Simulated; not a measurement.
# GaS (model structure): what the settings do to the optical spectrum

Settings are changed, step by step, from a base run on GaS (model structure). The cell was made here by substitution or stacking, whether or not such a phase is known.

Program: an electronic-structure code. Level of theory: DFT, PBE, plane-wave PAW, default files, scalar-relativistic, independent-particle optical response without local fields. Results are calculated unless marked as measured.

**1. Starting point**

The cell holds 4 atoms: 2 Ga and 2 S. Cell: a = 4.118 Å, b = 3.653 Å, c = 28.891 Å, α = 90.0°, β = 90.0°, γ = 90.0°. All In replaced by Ga in a single layer of InS. Vacuum lies along c. The height across the vacuum is the one that the program set for its solve, not the one typed.

**2. Relaxation**

The structure was built or cut out here, so it is relaxed before any spectrum is computed.

This step: DFT, PBE, plane-wave PAW, default files, scalar-relativistic, relaxation.

Contents of input.yaml:

```yaml
crystal:
  lattice:
    - [4.1182915, 0.0, 0.0]
    - [0.0, 3.65287449, 0.0]
    - [0.0, 0.0, 18.745636]
  atoms:
    - { symbol: Ga, position: [0.0, 0.0, 0.43210289] }
    - { symbol: Ga, position: [0.5, 0.5, 0.56789711] }
    - { symbol: S, position: [0.63, 0.5, 0.44473491] }
    - { symbol: S, position: [0.13, 0.0, 0.55526509] }
  periodic: [true, true, false]
kpoints:
  mp_grid: { grid: [7, 7, 1] }
scf:
  occupations: { method: fermi_dirac, width: 0.05 }
hamiltonian:
  xc: pbe
  pseudopotentials: { kind: paw }
output:
  forces: true
  stress: true
relax:
  f_tol: 0.02
  max_steps: 50
  cell: {}
```

Command:

```console
$ dft run input.yaml --threads 4 --pin off --max-ram 8192MiB --backend cpu --events-out ev --progress --plain --runs-dir out
```

Numbers of over 12 decimals in the logs are rounded to 6 here.

Log:

```text
[...]
cell:  # Å, volume = 385.0789 Å³
    - [3.651112, 2.6077972962434267e-17, 0]
    - [2.3130844959708622e-17, 3.650569, 0]
    - [0, 0, 28.891098]
  atoms:
    - { symbol: Ga, position: [0.064996, -4.067677737758013e-18, 0.285412] }
    - { symbol: Ga, position: [0.564996, 0.5, 0.363426] }
    - { symbol: S, position: [0.565004, 0.5, 0.275424] }
    - { symbol: S, position: [0.065004, 4.067677737758012e-18, 0.373414] }
[key lines of the parts left out:]
SCF converged after 8 iterations
Free energy (F): -9371.519958 eV
Fermi energy:    -4.002523 eV
P = ½ c Tr σ = -0.0087 N/m
```

Wall time 21 s (4 threads of Intel Xeon Platinum 8488C (Sapphire Rapids), shared host); peak memory 0.77 GiB.

With the open boundary the program solves in a cell lengthened to 28.9 Å along the normal; volumes below are of that cell.

Relaxation path:

| step | energy less that of the first step (eV) | largest force component (eV/Å) | volume (Å³) |
| --- | --- | --- | --- |
| 1 | 0.0000 | 1.1305 | 434.63 |
| 2 | -0.3721 | 0.8153 | 429.58 |
| 3 | -0.6476 | 0.1465 | 420.00 |
| 4 | -0.7332 | 0.2823 | 408.69 |
| 5 | -0.8575 | 0.1672 | 386.28 |
| 6 | -0.8684 | 0.0252 | 385.38 |
| 7 | -0.8686 | 0.0018 | 385.08 |
| 8* | -0.8669 | 0.0018 | 385.08 |

Relaxation steps marked * repeat the geometry before them on a plane-wave basis chosen anew for their cell, so energy and pressure can jump there.

Forces are held to the 4 operations that the run works with; a distortion that breaks them can't arise in this run.

| cell as run | before | after | change |
| --- | --- | --- | --- |
| a (Å) | 4.118 | 3.651 | -11.3 % |
| b (Å) | 3.653 | 3.651 | -0.1 % |

The atoms that moved most (Å, along periodic axes as changes of fractional coordinates times the final cell, across vacuum about the mean position):

| atom | dx | dy | dz | length |
| --- | --- | --- | --- | --- |
| S3 | -0.237 | 0.000 | -0.380 | 0.448 |
| S4 | -0.237 | 0.000 | 0.380 | 0.448 |
| Ga1 | 0.237 | 0.000 | 0.146 | 0.279 |
| Ga2 | 0.237 | 0.000 | -0.146 | 0.279 |

Final coordinates:

```cif
data_structure
_symmetry_space_group_name_H-M 'P 1'
_symmetry_Int_Tables_number 1
_cell_length_a 3.6511
_cell_length_b 3.6506
_cell_length_c 28.8911
_cell_angle_alpha 90.000
_cell_angle_beta 90.000
_cell_angle_gamma 90.000
_cell_volume 385.08
loop_
_atom_site_label
_atom_site_type_symbol
_atom_site_fract_x
_atom_site_fract_y
_atom_site_fract_z
_atom_site_occupancy
Ga1 Ga 0.06500 0.00000 0.28541 1
Ga2 Ga 0.56500 0.50000 0.36343 1
S3 S 0.56500 0.50000 0.27542 1
S4 S 0.06500 0.00000 0.37341 1
```

The relaxation ends with a largest force component of 0.0018 eV/Å.

**3. Spectrum**

With the density converged, the vertical transitions are summed over the zone.

This step: DFT, PBE, plane-wave PAW, default files, scalar-relativistic, independent-particle optical response without local fields.

Contents of input.yaml:

```yaml
crystal:
  lattice:
    - [3.6511118079, 0.0, 0.0]
    - [0.0, 3.6505689379, 0.0]
    - [0.0, 0.0, 17.83]
  atoms:
    - { symbol: Ga, position: [0.0649956021, 0.0, 0.4367950515] }
    - { symbol: Ga, position: [0.5649956021, 0.5, 0.5632049485] }
    - { symbol: S, position: [0.5650043979, 0.5, 0.4206106888] }
    - { symbol: S, position: [0.0650043979, 0.0, 0.5793893112] }
kpoints:
  mp_grid: { grid: [10, 10, 1] }
scf:
  occupations: { method: fermi_dirac, width: 0.05 }
hamiltonian:
  xc: pbe
  pseudopotentials: { kind: paw }
output:
  optics:
    e_range: [0, 20]
    de: 0.05
    sigma: 0.05
    drude_damping: 0.1
    nscf_kmesh: { grid: [18, 18, 1] }
    bands: { spectra_wanted_up_to: 20 }
```

Log:

```text
[...]
Crystal: 4 atoms, lattice volume = 237.650 Å³
Basis set: ecut = 420 eV, 4651 PW (Γ)
Bands: 23, of which v1, the nominal top of the filled ones, is band 19 counted from 1 (18 counted from 0)
[...]
k-points: 36 of 100
[...]
SCF 1 converged in 10 iterations: F = -9371.516676 eV  dr2 = 6.87e-13
[...]
SCF converged after 10 iterations
Free energy (F): -9371.516676 eV
[...]
Fermi energy:    -0.107433 eV
[...]
(head of the table of spectra)
# intraband_term = drude
# n_periodic_directions = 2
# eps1_interband_at_0(xx yy zz xy xz yz) = 3.188260 3.188101 3.897080 0.000000 0.000000 0.000000
# eps1_interband_at_0_completed(xx yy zz) = 3.205234 3.205075 3.914156
# k_sum = mesh_cells
# eps2_relative_error = 0.0028
# drude_weight_relative_error = 0.0037
# eps1_interband_at_0_relative_error = 0.0037
# f_sum_interband_n_eff(xx yy zz) = 14.464416 14.465913 18.509424
# f_sum_interband_n_eff_momentum_only(xx yy zz) = 16.507394 16.509082 21.432432
# fermi_ev = -0.084020
# fermi_mp_grid = 18 18 1
# fermi_mp_shift = 0 0 0
# occupation_method = fermi_dirac
# smearing_width_ev = 5e-2
# drude_damping_ev = 1e-1
# drude_plasma_energy_squared_ev2(xx yy zz xy xz yz) = 23.564433 23.556019 0.000000 0.000000 0.000000 0.000000
# drude_plasma_energy_ev(xx yy zz) = 4.854321 4.853454 0.000000
# f_sum_intraband_n_eff(xx yy zz) = 4.061434 4.059984 0.000000
# f_sum_n_eff(xx yy zz) = 18.525850 18.525897 18.509424 of n_electrons = 38.000000
```

The job ended after 60 s (4 threads; peak memory 3.1 GiB).

Read-outs, printed or worked out from the files:

```
strongest absorbance peak                           : 3.795 eV
peak absorbance                                     : 16.63 %
bands summed                                        : 107
spectra valid up to                                 : 28.42 eV
program's estimate of the k-sum error in Im epsilon : 0.28 %
electrons in the f-sum                              : 18.53
```

The absorbance of the free sheet, E ∥ x or y has structure finer than the step of the table below, so its rows give means over 1 eV, whole bins alone (the curve runs from 0.3 to 20 eV). Peaks (eV: height): 3.8: 16.6, 4.8: 15.6, 5.4: 14.3, 7.4: 10.7, 8.4: 9.88, 8.9: 7.95.

The absorbance of the free sheet, E ∥ x or y by photon energy; means over each step:

photon energy (eV), absorbance of the free sheet, E ∥ x or y (%) and a bar:
```
        1        2.6 #####
        2        0.7 
        3        7.1 #################
        4       11.1 ############################
        5       11.8 ##############################
        6       10.3 ##########################
        7        8.5 #####################
        8        8.4 #####################
        9        7.1 #################
       10        5.6 #############
       11        3.3 #######
       12        2.9 ######
       13        2.3 ####
       14        2.3 ####
       15        2.1 ####
       16        1.6 ##
       17        1.5 ##
       18        2.1 ####
       19        2.2 ####
```

**4. Settings drawn wide**

A run with unusual but legal settings.

This step: DFT, RPBE, plane-wave PAW, default files, scalar-relativistic, independent-particle optical response without local fields.

Changes to input.yaml since step 3:

```diff
@@ -11,3 +11,3 @@
 kpoints:
-  mp_grid: { grid: [10, 10, 1] }
+  mp_grid: { grid: [10, 10, 1], shift: [0.5, 0.5, 0.0] }
 scf:
@@ -15,3 +15,3 @@
 hamiltonian:
-  xc: pbe
+  xc: rpbe
   pseudopotentials: { kind: paw }
```

Log:

```text
[...]
Crystal: 4 atoms, lattice volume = 237.650 Å³
Basis set: ecut = 420 eV, 4651 PW (Γ)
Bands: 23, of which v1, the nominal top of the filled ones, is band 19 counted from 1 (18 counted from 0)
[...]
k-points: 25 of 100
[...]
SCF 1 converged in 10 iterations: F = -9389.661805 eV  dr2 = 5.06e-13
[...]
SCF converged after 10 iterations
Free energy (F): -9389.661805 eV
[...]
Fermi energy:    0.060153 eV
[...]
(head of the table of spectra)
# intraband_term = drude
# n_periodic_directions = 2
[...]
# eps1_interband_at_0_completed(xx yy zz) = 3.157850 3.157682 3.904790
# k_sum = mesh_cells
# eps2_relative_error = 0.0026
# drude_weight_relative_error = 0.0038
# eps1_interband_at_0_relative_error = 0.0037
# f_sum_interband_n_eff(xx yy zz) = 14.461189 14.462659 18.503676
# f_sum_interband_n_eff_momentum_only(xx yy zz) = 16.461921 16.463595 21.369800
# fermi_ev = 0.058644
# fermi_mp_grid = 18 18 1
# fermi_mp_shift = 0 0 0
# occupation_method = fermi_dirac
# smearing_width_ev = 5e-2
# drude_damping_ev = 1e-1
[...]
# drude_plasma_energy_ev(xx yy zz) = 4.851235 4.850337 0.000000
# f_sum_intraband_n_eff(xx yy zz) = 4.056273 4.054770 0.000000
# f_sum_n_eff(xx yy zz) = 18.517462 18.517429 18.503676 of n_electrons = 38.000000
```

It took 60 s on 4 threads; peak memory 3.1 GiB.

Numbers from this step:

* strongest absorbance peak: 3.844 eV
* peak absorbance: 16.65 %
* spectra valid up to: 28.34 eV
* program's estimate of the k-sum error in Im epsilon: 0.26 %
* electrons in the f-sum: 18.52

The absorbance of the free sheet has structure finer than the step of the table below, so its rows give means over 0.5 eV, whole bins alone (the curve runs from 0.3 to 20 eV). Peaks (eV: height): base run 3.80: 16.6, 4.85: 15.6, 5.40: 14.3, 7.40: 10.7, 8.40: 9.88, 8.90: 7.95; settings drawn wide 3.85: 16.6, 4.90: 15.9, 5.40: 14.3, 7.45: 11.0, 8.45: 10.1, 8.95: 8.01.

The runs together. Table of absorbance of the free sheet by photon energy; means over each step:

| photon energy (eV) | base run (%) | settings drawn wide (%) |
| --- | --- | --- |
| 1.0 | 2.17 | 2.17 |
| 1.5 | 0.957 | 0.955 |
| 2.0 | 0.573 | 0.571 |
| 2.5 | 1.75 | 1.43 |
| 3.0 | 6.57 | 5.84 |
| 3.5 | 13.4 | 12.8 |
| 4.0 | 11.2 | 12.0 |
| 4.5 | 7.67 | 7.71 |
| 5.0 | 12.9 | 12.7 |
| 5.5 | 12.7 | 12.6 |
| 6.0 | 10.3 | 10.4 |
| 6.5 | 8.27 | 8.48 |
| 7.0 | 8.02 | 7.81 |
| 7.5 | 9.64 | 9.94 |
| 8.0 | 8.05 | 8.05 |
| 8.5 | 7.47 | 7.67 |
| 9.0 | 7.20 | 7.19 |
| 9.5 | 6.68 | 6.83 |
| 10.0 | 6.02 | 5.99 |
| 10.5 | 3.87 | 3.92 |
| 11.0 | 3.34 | 3.38 |
| 11.5 | 2.93 | 3.03 |
| 12.0 | 2.98 | 3.09 |
| 12.5 | 2.67 | 2.71 |
| 13.0 | 2.38 | 2.39 |
| 13.5 | 2.13 | 2.21 |
| 14.0 | 2.59 | 2.61 |
| 14.5 | 2.05 | 2.13 |
| 15.0 | 2.07 | 2.07 |
| 15.5 | 1.84 | 1.81 |
| 16.0 | 1.57 | 1.61 |
| 16.5 | 1.29 | 1.28 |
| 17.0 | 1.31 | 1.31 |
| 17.5 | 2.13 | 2.09 |
| 18.0 | 1.89 | 1.81 |
| 18.5 | 2.62 | 2.60 |
| 19.0 | 2.02 | 2.08 |
| 19.5 | 2.00 | 1.98 |

The strongest peak goes from 3.79 to 3.84 eV, at about the same cost.

**5. Functional PBEsol**

Another local or semilocal functional on the same cell shows how much of the result is the choice of functional.

This step: DFT, PBEsol, plane-wave PAW, default files, scalar-relativistic, independent-particle optical response without local fields.

Changes to input.yaml since step 4:

```diff
@@ -11,3 +11,3 @@
 kpoints:
-  mp_grid: { grid: [10, 10, 1], shift: [0.5, 0.5, 0.0] }
+  mp_grid: { grid: [10, 10, 1] }
 scf:
@@ -15,3 +15,3 @@
 hamiltonian:
-  xc: rpbe
+  xc: pbesol
   pseudopotentials: { kind: paw }
```

Log:

```text
[...]
Crystal: 4 atoms, lattice volume = 237.650 Å³
Basis set: ecut = 420 eV, 4651 PW (Γ)
Bands: 23, of which v1, the nominal top of the filled ones, is band 19 counted from 1 (18 counted from 0)
[...]
k-points: 36 of 100
[...]
SCF 1 converged in 9 iterations: F = -9257.569229 eV  dr2 = 5.67e-12
[...]
SCF converged after 9 iterations
Free energy (F): -9257.569229 eV
[...]
Fermi energy:    -0.206549 eV
[...]
(head of the table of spectra)
# intraband_term = drude
# n_periodic_directions = 2
[...]
# eps1_interband_at_0_completed(xx yy zz) = 3.271590 3.271458 3.921684
# k_sum = mesh_cells
# eps2_relative_error = 0.0028
# drude_weight_relative_error = 0.0062
# eps1_interband_at_0_relative_error = 0.0037
# f_sum_interband_n_eff(xx yy zz) = 14.455778 14.457297 18.533209
# f_sum_interband_n_eff_momentum_only(xx yy zz) = 16.484876 16.486590 21.455359
# fermi_ev = -0.180635
# fermi_mp_grid = 18 18 1
# fermi_mp_shift = 0 0 0
# occupation_method = fermi_dirac
# smearing_width_ev = 5e-2
# drude_damping_ev = 1e-1
[...]
# drude_plasma_energy_ev(xx yy zz) = 4.875073 4.874158 0.000000
# f_sum_intraband_n_eff(xx yy zz) = 4.096233 4.094695 0.000000
# f_sum_n_eff(xx yy zz) = 18.552011 18.551992 18.533209 of n_electrons = 38.000000
```

Run time: 61 s. Hardware: 4 threads; peak memory 3.1 GiB.

Read-outs, printed or worked out from the files:

| Property | Result |
| --- | --- |
| strongest absorbance peak | 3.770 eV |
| peak absorbance | 16.97 % |
| spectra valid up to | 28.47 eV |
| program's estimate of the k-sum error in Im epsilon | 0.28 % |
| electrons in the f-sum | 18.55 |

The absorbance of the free sheet has structure finer than the step of the table below, so its rows give means over 0.5 eV, whole bins alone (the curve runs from 0.3 to 20 eV). Peaks (eV: height): base run 3.80: 16.6, 4.85: 15.6, 5.40: 14.3, 7.40: 10.7, 8.40: 9.88, 8.90: 7.95; functional PBEsol 3.75: 16.9, 4.80: 15.8, 5.30: 14.8, 7.35: 10.1, 8.30: 9.86.

The runs together. The absorbance of the free sheet by photon energy; means over each step:

| photon energy (eV) | base run (%) | functional PBEsol (%) |
| --- | --- | --- |
| 1.0 | 2.17 | 2.19 |
| 1.5 | 0.957 | 0.965 |
| 2.0 | 0.573 | 0.586 |
| 2.5 | 1.75 | 2.04 |
| 3.0 | 6.57 | 7.30 |
| 3.5 | 13.4 | 14.0 |
| 4.0 | 11.2 | 10.9 |
| 4.5 | 7.67 | 8.26 |
| 5.0 | 12.9 | 13.4 |
| 5.5 | 12.7 | 12.6 |
| 6.0 | 10.3 | 9.79 |
| 6.5 | 8.27 | 7.93 |
| 7.0 | 8.02 | 8.61 |
| 7.5 | 9.64 | 9.29 |
| 8.0 | 8.05 | 7.93 |
| 8.5 | 7.47 | 7.18 |
| 9.0 | 7.20 | 7.19 |
| 9.5 | 6.68 | 6.33 |
| 10.0 | 6.02 | 5.90 |
| 10.5 | 3.87 | 3.75 |
| 11.0 | 3.34 | 3.29 |
| 11.5 | 2.93 | 2.79 |
| 12.0 | 2.98 | 2.86 |
| 12.5 | 2.67 | 2.57 |
| 13.0 | 2.38 | 2.36 |
| 13.5 | 2.13 | 2.06 |
| 14.0 | 2.59 | 2.49 |
| 14.5 | 2.05 | 1.97 |
| 15.0 | 2.07 | 2.02 |
| 15.5 | 1.84 | 1.80 |
| 16.0 | 1.57 | 1.52 |
| 16.5 | 1.29 | 1.26 |
| 17.0 | 1.31 | 1.35 |
| 17.5 | 2.13 | 2.10 |
| 18.0 | 1.89 | 2.00 |
| 18.5 | 2.62 | 2.56 |
| 19.0 | 2.02 | 1.95 |
| 19.5 | 2.00 | 2.00 |

The strongest peak goes from 3.79 to 3.77 eV, at about the same cost.

**6. Another setting tried**

In this try the input is made faulty on purpose, to show what that does.

This step: DFT, PBE, plane-wave PAW, default files, scalar-relativistic, independent-particle optical response without local fields.

Changes to input.yaml since step 5:

```diff
@@ -14,4 +14,5 @@
   occupations: { method: fermi_dirac, width: 0.05 }
+  max_iter: 60
 hamiltonian:
-  xc: pbesol
+  xc: pbe
   pseudopotentials: { kind: paw }
@@ -25 +26,2 @@
     bands: { spectra_wanted_up_to: 20 }
+    wmax: 2000
```

Log:

```text
Error: YAML parse error: error: line 27 column 5: unknown field `wmax`, expected one of e_range, de, sigma, scheme, scissors, drude_damping, nscf_kmesh, kdotp_interpolation, bands, direct_gap_floor, off_mesh_gap_check, smearing_carriers
  --> <input>:27:5
   |
25 |     nscf_kmesh: { grid: [18, 18, 1] }
26 |     bands: { spectra_wanted_up_to: 20 }
27 |     wmax: 2000
   |     ^ unknown field `wmax`, expected one of e_range, de, sigma, scheme, scissors, drude_damping, nscf_kmesh, kdotp_interpolation, bands, direct_gap_floor, off_mesh_gap_check, smearing_carriers
```

Elapsed: 0.02 s, on 4 threads; peak memory 0.03 GiB.

The run ended with an error.

The program's message: “Error: YAML parse error: error: line 27 column 5: unknown field `wmax`, expected one of e_range, de, sigma, scheme, scissors, drude_damping, nscf_kmesh, kdotp_interpolation, bands, direct_gap_floor, o …”

The change that led to it: output.optics.wmax = 2000.

The base run's input doesn't have this fault.

**7. Spin-orbit coupling**

Spin-orbit coupling splits p, d and f bands, most on heavy atoms, and doubles the states to solve for.

This step: DFT, PBE, plane-wave PAW, default files, with spin-orbit coupling, independent-particle optical response without local fields.

Changes to input.yaml since step 6:

```diff
@@ -14,6 +14,8 @@
   occupations: { method: fermi_dirac, width: 0.05 }
-  max_iter: 60
 hamiltonian:
   xc: pbe
-  pseudopotentials: { kind: paw }
+  pseudopotentials: { kind: paw_fr }
+magnetization:
+  noncollinear: true
+  spin_orbit: true
 output:
@@ -26,2 +28 @@
     bands: { spectra_wanted_up_to: 20 }
-    wmax: 2000
```

Log:

```text
[...]
Crystal: 4 atoms, lattice volume = 237.650 Å³
Basis set: ecut = 420 eV, 4651 PW (Γ)
Bands: 46, of which v1, the nominal top of the filled ones, is band 38 counted from 1 (37 counted from 0)
[...]
k-points: 36 of 100
[...]
SCF 1 converged in 11 iterations: F = -9371.686264 eV  dr2 = 3.40e-12
[...]
SCF converged after 11 iterations
Magnetization: |M| = 0.0000 μB,  M = (+0.0000, +0.0000, +0.0000) μB
[...]
Free energy (F): -9371.686264 eV
[...]
Fermi energy:    -0.107541 eV
[...]
(head of the table of spectra)
# intraband_term = drude
# n_periodic_directions = 2
[...]
# eps1_interband_at_0_completed(xx yy zz) = 11.674318 11.673506 3.906846
# k_sum = mesh_cells
# eps2_relative_error = 0.0028
# drude_weight_relative_error = 0.0040
# eps1_interband_at_0_relative_error = 0.0107
# f_sum_interband_n_eff(xx yy zz) = 14.453645 14.455126 18.495419
# f_sum_interband_n_eff_momentum_only(xx yy zz) = 16.498243 16.499916 21.424421
# fermi_ev = -0.084297
# fermi_mp_grid = 18 18 1
# fermi_mp_shift = 0 0 0
# occupation_method = fermi_dirac
# smearing_width_ev = 5e-2
# drude_damping_ev = 1e-1
[...]
# drude_plasma_energy_ev(xx yy zz) = 4.851857 4.850979 0.000000
# f_sum_intraband_n_eff(xx yy zz) = 4.057312 4.055843 0.000000
# f_sum_n_eff(xx yy zz) = 18.510957 18.510969 18.495419 of n_electrons = 38.000000
```

It took 21 min on 4 threads; peak memory 5.8 GiB.

This step gave:

| Quantity | Value |
| --- | --- |
| strongest absorbance peak | 3.796 eV |
| peak absorbance | 16.56 % |
| bands summed | 213 |
| spectra valid up to | 28.42 eV |
| electrons in the f-sum | 18.51 |

(Part 1 of 2 ends here.)

[Logs are printed without paths, hosts, clocks, repeated set-up lines and the standing remarks that a program may print on its own settings, such as how far it seeks lower states.]

[Hosts, paths, dates, database ids (printed as entryN), source tags and the programs' standing remarks are cut or masked in the printed files.]
